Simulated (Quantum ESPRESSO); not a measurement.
# Grüneisen parameters and expansion of CaF2 (Fm-3m), part 3 of 8

Wanted: mode Grüneisen parameters of CaF2 and a free-energy fit over volumes.

Experimental results on record:
- heat capacity C_P per formula unit 68.7 J/mol/K near room temperature (given in “High-Throughput Prediction of Finite-Temperature Properties using the Quasi-Harmonic Approximation”, 2016, arXiv:1603.06924)

Quantum ESPRESSO 7.5; DFT LDA, scalar-relativistic, plane waves, GBRV ultrasoft pseudopotentials.

So far. Step 2 (A first coarse run): The start is under -6.4 GPa at this level and looks like an insulator or semiconductor on this mesh. Step 3 (Relaxation): After the last step pw.x solved the final cell once more on a basis chosen for it, which moves the energy without moving the atoms.

### 4. Ground state at this cell

A tight ground state at this cell gives the energy of this member; its pressure is the stress at this cutoff, which can carry an offset from the finite basis.

Input file scf.in:

```
&control
   calculation = 'scf'
   prefix = 'x'
   outdir = './tmp'
   pseudo_dir = './pseudo'
   tprnfor = .true.
   tstress = .true.
/
&system
   ibrav = 0
   nat = 3
   ntyp = 2
   ecutwfc = 45.0
   ecutrho = 270.0
   occupations = 'fixed'
   nbnd = 14
/
&electrons
   conv_thr = 1.0d-12
   mixing_beta = 0.7
   electron_maxstep = 100
/
ATOMIC_SPECIES
 Ca     40.0780  Ca.upf
 F      18.9984  F.upf
CELL_PARAMETERS angstrom
     0.000000000    2.663030348    2.663030348
     2.663030348    0.000000000    2.663030348
     2.663030348    2.663030348    0.000000000
ATOMIC_POSITIONS crystal
 Ca     0.000000000   0.000000000   0.000000000
 F      0.250000000   0.250000000   0.250000000
 F      0.750000000   0.750000000   0.750000000
K_POINTS automatic
 8 8 8 0 0 0
```

The run is started by

```console
> OMP_NUM_THREADS=1 mpirun -n 8 pw.x -nk 8 -in scf.in > scf.out
```

The program printed:

```text
[banner, memory and clock lines left out]
Program PWSCF v.7.5

     Message from routine setup:
     using ibrav=0 with symmetry is DISCOURAGED, use correct ibrav instead

     G-vector sticks info

     bravais-lattice index     =            0
     lattice parameter (alat)  =       7.1169  a.u.
     unit-cell volume          =     254.8913 (a.u.)^3
     number of atoms/cell      =            3
     number of atomic types    =            2
     number of electrons       =        24.00
     number of Kohn-Sham states=           14
     kinetic-energy cutoff     =      45.0000  Ry
     charge density cutoff     =     270.0000  Ry
     scf convergence threshold =      1.0E-12
     mixing beta               =       0.7000
     number of iterations used =            8  plain     mixing
     Exchange-correlation=  SLA  PZ   NOGX NOGC
                           (   1   1   0   0   0   0   0)

     celldm(1)=   7.116886  celldm(2)=   0.000000  celldm(3)=   0.000000
     celldm(4)=   0.000000  celldm(5)=   0.000000  celldm(6)=   0.000000

     crystal axes: (cart. coord. in units of alat)
               a(1) = (   0.000000   0.707107   0.707107 )
               a(2) = (   0.707107   0.000000   0.707107 )
               a(3) = (   0.707107   0.707107   0.000000 )

     reciprocal axes: (cart. coord. in units 2 pi/alat)
               b(1) = ( -0.707107  0.707107  0.707107 )
               b(2) = (  0.707107 -0.707107  0.707107 )
               b(3) = (  0.707107  0.707107 -0.707107 )

     PseudoPot. # 1 for Ca read from file:
     ./pseudo/Ca.upf
     Pseudo is Ultrasoft + core correction, Zval = 10.0
     Using radial grid of  845 points,  6 beta functions with:
                l(1) =   0
                l(2) =   0
                l(3) =   1
                l(4) =   1
                l(5) =   2
                l(6) =   2
     Q(r) pseudized with  8 coefficients,  rinner =    1.500   1.500   1.500
                                                       1.500   1.500

     PseudoPot. # 2 for F  read from file:
     ./pseudo/F.upf
     Pseudo is Ultrasoft, Zval =  7.0
     Using radial grid of  799 points,  4 beta functions with:
                l(1) =   0
                l(2) =   0
                l(3) =   1
                l(4) =   1
     Q(r) pseudized with  8 coefficients,  rinner =    0.950   0.950   0.950

     atomic species   valence    mass     pseudopotential
     Ca               10.00    40.07800     Ca( 1.00)
     F                 7.00    18.99840     F ( 1.00)

     48 Sym. Ops., with inversion, found

   Cartesian axes

     site n.     atom                  positions (alat units)
         1        Ca     tau(   1) = (   0.0000000   0.0000000   0.0000000  )
         2        F      tau(   2) = (   0.3535534   0.3535534   0.3535534  )
         3        F      tau(   3) = (   1.0606602   1.0606602   1.0606602  )

     number of k points=    29
                       cart. coord. in units 2pi/alat
        k(    1) = (   0.0000000   0.0000000   0.0000000), wk =   0.0039062
        k(    2) = (   0.0883883   0.0883883  -0.0883883), wk =   0.0312500
        k(    3) = (   0.1767767   0.1767767  -0.1767767), wk =   0.0312500
        k(    4) = (   0.2651650   0.2651650  -0.2651650), wk =   0.0312500
        k(    5) = (  -0.3535534  -0.3535534   0.3535534), wk =   0.0156250
        k(    6) = (   0.1767767   0.0000000   0.0000000), wk =   0.0234375
        k(    7) = (   0.2651650   0.0883883  -0.0883883), wk =   0.0937500
        k(    8) = (   0.3535534   0.1767767  -0.1767767), wk =   0.0937500
        k(    9) = (  -0.2651650  -0.4419417   0.4419417), wk =   0.0937500
        k(   10) = (  -0.1767767  -0.3535534   0.3535534), wk =   0.0937500
        k(   11) = (  -0.0883883  -0.2651650   0.2651650), wk =   0.0937500
        k(   12) = (   0.0000000  -0.1767767   0.1767767), wk =   0.0468750
        k(   13) = (   0.3535534   0.0000000   0.0000000), wk =   0.0234375
        k(   14) = (   0.4419417   0.0883883  -0.0883883), wk =   0.0937500
        k(   15) = (  -0.1767767  -0.5303301   0.5303301), wk =   0.0937500
        k(   16) = (  -0.0883883  -0.4419417   0.4419417), wk =   0.0937500
[...]
k(   22) = (   0.3535534   0.1767767   0.0000000), wk =   0.0937500
        k(   23) = (  -0.2651650  -0.4419417   0.6187184), wk =   0.1875000
        k(   24) = (  -0.1767767  -0.3535534   0.5303301), wk =   0.0937500
        k(   25) = (  -0.1767767  -0.5303301   0.7071068), wk =   0.0937500
        k(   26) = (  -0.0883883  -0.4419417   0.6187184), wk =   0.1875000
        k(   27) = (   0.0000000  -0.3535534   0.5303301), wk =   0.0937500
        k(   28) = (  -0.7071068   0.1767767  -0.0000000), wk =   0.0468750
        k(   29) = (  -0.7071068   0.3535534   0.0000000), wk =   0.0234375

     Dense  grid:    19195 G-vectors     FFT dimensions: (  40,  40,  40)

     Smooth grid:    10417 G-vectors     FFT dimensions: (  32,  32,  32)

     Check: negative core charge=   -0.000002

     Initial potential from superposition of free atoms

     starting charge      23.9953, renormalised to      24.0000
     Starting wfcs are   18 randomized atomic wfcs

     per-process dynamical memory:    19.8 Mb

     Self-consistent Calculation

     iteration #  1     ecut=    45.00 Ry     beta= 0.70
     Davidson diagonalization with overlap
     ethr =  1.00E-02,  avg # of iterations =  2.0

     total energy              =    -172.46142117 Ry
     estimated scf accuracy    <       0.29881188 Ry

     iteration #  2     ecut=    45.00 Ry     beta= 0.70
     Davidson diagonalization with overlap
     ethr =  1.25E-03,  avg # of iterations =  3.0

     total energy              =    -172.52846899 Ry
     estimated scf accuracy    <       0.32429840 Ry

     iteration #  3     ecut=    45.00 Ry     beta= 0.70
     Davidson diagonalization with overlap
     ethr =  1.25E-03,  avg # of iterations =  2.0

     total energy              =    -172.59314796 Ry
     estimated scf accuracy    <       0.00148091 Ry

     iteration #  4     ecut=    45.00 Ry     beta= 0.70
     Davidson diagonalization with overlap
     ethr =  6.17E-06,  avg # of iterations =  5.4

     total energy              =    -172.59404256 Ry
     estimated scf accuracy    <       0.00177535 Ry

     iteration #  5     ecut=    45.00 Ry     beta= 0.70
     Davidson diagonalization with overlap
     ethr =  6.17E-06,  avg # of iterations =  2.0

     total energy              =    -172.59435973 Ry
     estimated scf accuracy    <       0.00001141 Ry

     iteration #  6     ecut=    45.00 Ry     beta= 0.70
     Davidson diagonalization with overlap
     ethr =  4.76E-08,  avg # of iterations =  4.9

     total energy              =    -172.59436887 Ry
     estimated scf accuracy    <       0.00001811 Ry

     iteration #  7     ecut=    45.00 Ry     beta= 0.70
     Davidson diagonalization with overlap
     ethr =  4.76E-08,  avg # of iterations =  2.2

     total energy              =    -172.59437203 Ry
     estimated scf accuracy    <       0.00000016 Ry

     iteration #  8     ecut=    45.00 Ry     beta= 0.70
     Davidson diagonalization with overlap
     ethr =  6.71E-10,  avg # of iterations =  4.0

     total energy              =    -172.59437212 Ry
     estimated scf accuracy    <          2.2E-09 Ry

     iteration #  9     ecut=    45.00 Ry     beta= 0.70
     Davidson diagonalization with overlap
     ethr =  9.37E-12,  avg # of iterations =  3.0

     total energy              =    -172.59437212 Ry
     estimated scf accuracy    <          1.3E-09 Ry

     iteration # 10     ecut=    45.00 Ry     beta= 0.70
     Davidson diagonalization with overlap
     ethr =  5.51E-12,  avg # of iterations =  1.5

     total energy              =    -172.59437212 Ry
     estimated scf accuracy    <          3.3E-10 Ry

     iteration # 11     ecut=    45.00 Ry     beta= 0.70
     Davidson diagonalization with overlap
     ethr =  1.40E-12,  avg # of iterations =  2.0

     total energy              =    -172.59437212 Ry
     estimated scf accuracy    <          3.2E-12 Ry

     iteration # 12     ecut=    45.00 Ry     beta= 0.70
     Davidson diagonalization with overlap
     ethr =  1.00E-13,  avg # of iterations =  2.3

     End of self-consistent calculation

          k = 0.0000 0.0000 0.0000 (  1291 PWs)   bands (ev):

   -31.4639 -16.0362 -15.0975 -12.6461 -12.6461 -12.6461   1.2856   1.2856
     1.2856   3.4323   3.4323   3.4323  11.0605  13.0244

          k = 0.0884 0.0884-0.0884 (  1303 PWs)   bands (ev):

   -31.4558 -16.0910 -15.1488 -12.6554 -12.6554 -12.5596   1.3676   1.3676
     1.4436   3.2264   3.3506   3.3506  11.4804  13.0665

          k = 0.1768 0.1768-0.1768 (  1314 PWs)   bands (ev):

   -31.4362 -16.1872 -15.3130 -12.6776 -12.6776 -12.3398   1.5799   1.5799
     1.8155   2.7990   3.1468   3.1468  12.4058  13.1642

          k = 0.2652 0.2652-0.2652 (  1299 PWs)   bands (ev):

   -31.4164 -16.2343 -15.5261 -12.6995 -12.6995 -12.1112   1.8281   1.8281
     2.1685   2.4439   2.9181   2.9181  13.2555  13.2555

          k =-0.3536-0.3536 0.3536 (  1308 PWs)   bands (ev):

   -31.4082 -16.2352 -15.6319 -12.7085 -12.7085 -12.0151   1.9536   1.9536
     2.2861   2.3342   2.8038   2.8038  13.2910  13.2910

          k = 0.1768 0.0000 0.0000 (  1307 PWs)   bands (ev):

   -31.4531 -16.1132 -15.1574 -12.6693 -12.6693 -12.5134   1.3511   1.3511
     1.5930   2.9240   3.4448   3.4448  11.6179  12.9850

          k = 0.2652 0.0884-0.0884 (  1315 PWs)   bands (ev):

   -31.4373 -16.1982 -15.2767 -12.6949 -12.6646 -12.3568   1.4829   1.4950
     1.9791   2.4491   3.3337   3.3698  12.3007  13.0551

          k = 0.3536 0.1768-0.1768 (  1306 PWs)   bands (ev):

   -31.4176 -16.2418 -15.5019 -12.7168 -12.6313 -12.1754   1.6797   1.7031
     2.0801   2.4287   3.1140   3.1617  12.6627  13.4053

          k =-0.2652-0.4419 0.4419 (  1303 PWs)   bands (ev):

   -31.4055 -16.2130 -15.7000 -12.7226 -12.6097 -12.0638   1.6955   1.9400
     1.9911   2.6963   2.8837   3.0160  12.7983  13.3988

          k =-0.1768-0.3536 0.3536 (  1295 PWs)   bands (ev):

   -31.4083 -16.2087 -15.6728 -12.7088 -12.6061 -12.1034   1.6024   2.0557
     2.1008   2.5577   2.6885   3.1959  12.8116  13.3024

          k =-0.0884-0.2652 0.2652 (  1305 PWs)   bands (ev):

   -31.4242 -16.2151 -15.4514 -12.6835 -12.6220 -12.2707   1.4818   1.8433
     2.1834   2.3998   2.8311   3.3849  12.6442  13.1703

          k = 0.0000-0.1768 0.1768 (  1311 PWs)   bands (ev):

   -31.4439 -16.1565 -15.2415 -12.6613 -12.6539 -12.4500   1.3819   1.5497
     1.7368   2.8445   3.1143   3.4581  12.0426  13.0724

          k = 0.3536 0.0000 0.0000 (  1299 PWs)   bands (ev):

   -31.4270 -16.2802 -15.2977 -12.7251 -12.7251 -12.2055   1.5396   1.5396
     1.8742   2.3882   3.4358   3.4358  12.3660  13.4025

          k = 0.4419 0.0884-0.0884 (  1299 PWs)   bands (ev):

   -31.4111 -16.3308 -15.4514 -12.7504 -12.6872 -12.0724   1.4264   1.6988
     1.7019   2.8603   3.3262   3.3328  12.2635  13.6878

          k =-0.1768-0.5303 0.5303 (  1290 PWs)   bands (ev):

   -31.3991 -16.2639 -15.7138 -12.7562 -12.5468 -12.0513   1.2493   1.7860
     1.9224   3.0604   3.1638   3.2540  12.2617  13.6777

          k =-0.0884-0.4419 0.4419 (  1291 PWs)   bands (ev):

   -31.3979 -16.1086 -15.9199 -12.7391 -12.4048 -12.1625   1.2949   1.8092
     2.1800   2.6808   3.0169   3.4242  12.3502  13.5191

          k = 0.0000-0.3536 0.3536 (  1304 PWs)   bands (ev):

[...]
k = 0.5303-0.0000 0.0000 (  1298 PWs)   bands (ev):

[...]
k =-0.0884-0.6187 0.6187 (  1299 PWs)   bands (ev):

[...]
k = 0.0000-0.5303 0.5303 (  1296 PWs)   bands (ev):

[...]
k =-0.7071 0.0000 0.0000 (  1298 PWs)   bands (ev):

[...]
k = 0.3536 0.1768 0.0000 (  1307 PWs)   bands (ev):

   -31.4215 -16.2519 -15.4323 -12.7107 -12.6268 -12.2320   1.4805   1.7600
[...]
k =-0.2652-0.4419 0.6187 (  1299 PWs)   bands (ev):

   -31.4056 -16.2234 -15.6890 -12.7357 -12.5091 -12.1527   1.4977   1.6727
[...]
k =-0.1768-0.3536 0.5303 (  1286 PWs)   bands (ev):

   -31.3990 -16.1498 -15.8595 -12.7468 -12.4495 -12.1257   1.5033   1.5800
[...]
k =-0.1768-0.5303 0.7071 (  1289 PWs)   bands (ev):

   -31.3991 -16.3360 -15.6088 -12.7768 -12.6111 -11.9999   1.1271   1.6485
     1.9829   3.0874   3.2668   3.3884  12.1210  13.7803

          k =-0.0884-0.4419 0.6187 (  1294 PWs)   bands (ev):

   -31.3925 -16.2102 -15.8606 -12.7867 -12.4225 -12.0726   1.1095   1.5559
     2.2513   2.8156   3.3341   3.4963  12.1447  13.7234

          k = 0.0000-0.3536 0.5303 (  1296 PWs)   bands (ev):

   -31.3952 -16.0951 -15.9639 -12.7677 -12.2747 -12.2424   1.3072   1.4906
     2.4754   2.5079   3.2225   3.4805  12.2513  13.5830

          k =-0.7071 0.1768-0.0000 (  1298 PWs)   bands (ev):

   -31.3899 -16.3681 -15.6783 -12.8055 -12.6072 -11.9027   0.8109   1.7252
     2.1002   3.0618   3.3248   3.6604  11.9382  13.6822

          k =-0.7071 0.3536 0.0000 (  1316 PWs)   bands (ev):

   -31.3898 -16.0578 -16.0578 -12.8078 -12.2188 -12.2188   1.1793   1.3365
     2.5595   2.5595   3.3800   3.6010  12.1394  13.7245

     highest occupied, lowest unoccupied level (ev):     3.7048   11.0605

!    total energy              =    -172.59437212 Ry
     estimated scf accuracy    <          1.2E-13 Ry

     The total energy is the sum of the following terms:
     one-electron contribution =     -63.58616379 Ry
     hartree contribution      =      44.42204937 Ry
     xc contribution           =     -30.31414285 Ry
     ewald contribution        =    -123.11611485 Ry

     convergence has been achieved in  12 iterations

     Forces acting on atoms (cartesian axes, Ry/au):

     atom    1 type  1   force =     0.00000000    0.00000000    0.00000000
     atom    2 type  2   force =    -0.00000000    0.00000000    0.00000000
     atom    3 type  2   force =     0.00000000   -0.00000000    0.00000000

     Total force =     0.000000     Total SCF correction =     0.000000

     Computing stress (Cartesian axis) and pressure

          total   stress  (Ry/bohr**3)                   (kbar)     P=       -0.09
  -0.00000060   0.00000000   0.00000000           -0.09        0.00        0.00
   0.00000000  -0.00000060   0.00000000            0.00       -0.09        0.00
   0.00000000   0.00000000  -0.00000060            0.00        0.00       -0.09

     XML data file, charge density, pseudopotentials, collected wavefunctions
```

Run time: 2.5 s. Hardware: 8 MPI ranks of Arm Neoverse V1, shared host.

On a basis chosen for the relaxed cell the pressure is -0.009 GPa, small enough for phonons.

(Part 3 of 8 ends here.)

[Logs are printed without paths, hosts, clocks, repeated set-up lines and the standing remarks that a program may print on its own settings, such as how far it seeks lower states.]

[Hosts, paths, dates, database ids (printed as entryN), source tags and the programs' standing remarks are cut or masked in the printed files.]

[A step with changed settings may run another functional than the one named; its input shows which.]

[Of the runs on displaced cells, only some may be shown.]
